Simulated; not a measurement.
InP (F-43m), space group F-43m: phonon branches.

Method: DFT PBE, scalar-relativistic, plane waves, PAW; PAW set soft_1. Run with cutoff 360 eV, 20×20×20 k-mesh, 2×2×2 q-mesh, fixed occupations, PAW set soft 1. The program's warnings: cutoff below recommended and phonon interpolation lacks quadrupole term.

The database entry behind the starting cell differs from later determinations by our own check (0.1 to 0.3 % short, probably kX units), so it need not match the best structure at ambient conditions.

Interpolated from a 2×2×2 q mesh, rough between the solved points, with the LO-TO term (at Γ the limit along the path; where Γ stands inside the path, tables give the limit on arrival). The phonon branches at the labelled points (cm⁻¹):

```tsv
point	branch 1	branch 2	branch 3	branch 4	branch 5	branch 6
Γ	0	0	0	284	284	320
halfway	50	50	117	291	291	314
X	66	66	170	299	299	306
halfway	66	79	166	298	299	307
U	64	101	154	296	297	309
jump to K	64	101	154	296	297	309
halfway	44	73	116	288	292	313
Γ	0	0	0	284	284	320
halfway	39	39	110	287	287	316
L	54	54	158	290	290	312
halfway	62	94	149	293	294	310
W	77	105	148	292	301	308
halfway	72	84	161	296	300	307
X	66	66	170	299	299	306
```

The phonon branches as a text plot (rows in cm⁻¹):

```
    314 |***********   ****************************************
    300 |        ***************                      ***********
    287 |********           ********************************
    274 |
    260 |
    247 |
    233 |
    220 |
    207 |
    193 |
    180 |
    167 |         *******                                     ***
    153 |        *       **                    ********* *****
    140 |       *          ****               *         *
    127 |                      *             *
    113 |      *           **   *           *
    100 |    **          **  **  *                    *******
     87 |               *      *           *         *       *
     73 |   *         **        * **      *         *   *********
     60 |       ***************  *  *            *******        *
     47 |  * ***               ** **     *   ****
     33 |   *                    *****     **
     20 | **                        **  ***
      7 |**                          ****
         Γ           X  U|K            Γ         L        W     X
```

**Question.** Read off the main features.

The highest branch reaches 320 cm⁻¹ on this path, at Γ. No branch goes imaginary on this path. With 2 atoms in the cell there are 6 branches, three of them acoustic and zero at Γ. The masses differ by a factor of 3.7 (In against P): the 3 top branches, three for each P, split off, and on this path no mode lies between 170 and 284 cm⁻¹.

Cost of the run (DFPT phonons, PBE, InP, 2 atoms, k-mesh 20×20×20, cutoff 360 eV, q-mesh 2×2×2): 2.6 min of wall time on 4 threads of Intel Xeon Platinum 8488C (Sapphire Rapids), shared host.

[Logs are printed without paths, hosts, clocks, repeated set-up lines and the standing remarks that a program may print on its own settings, such as how far it seeks lower states.]

[Hosts, paths, dates, database ids (printed as entryN), source tags and the programs' standing remarks are cut or masked in the printed files.]
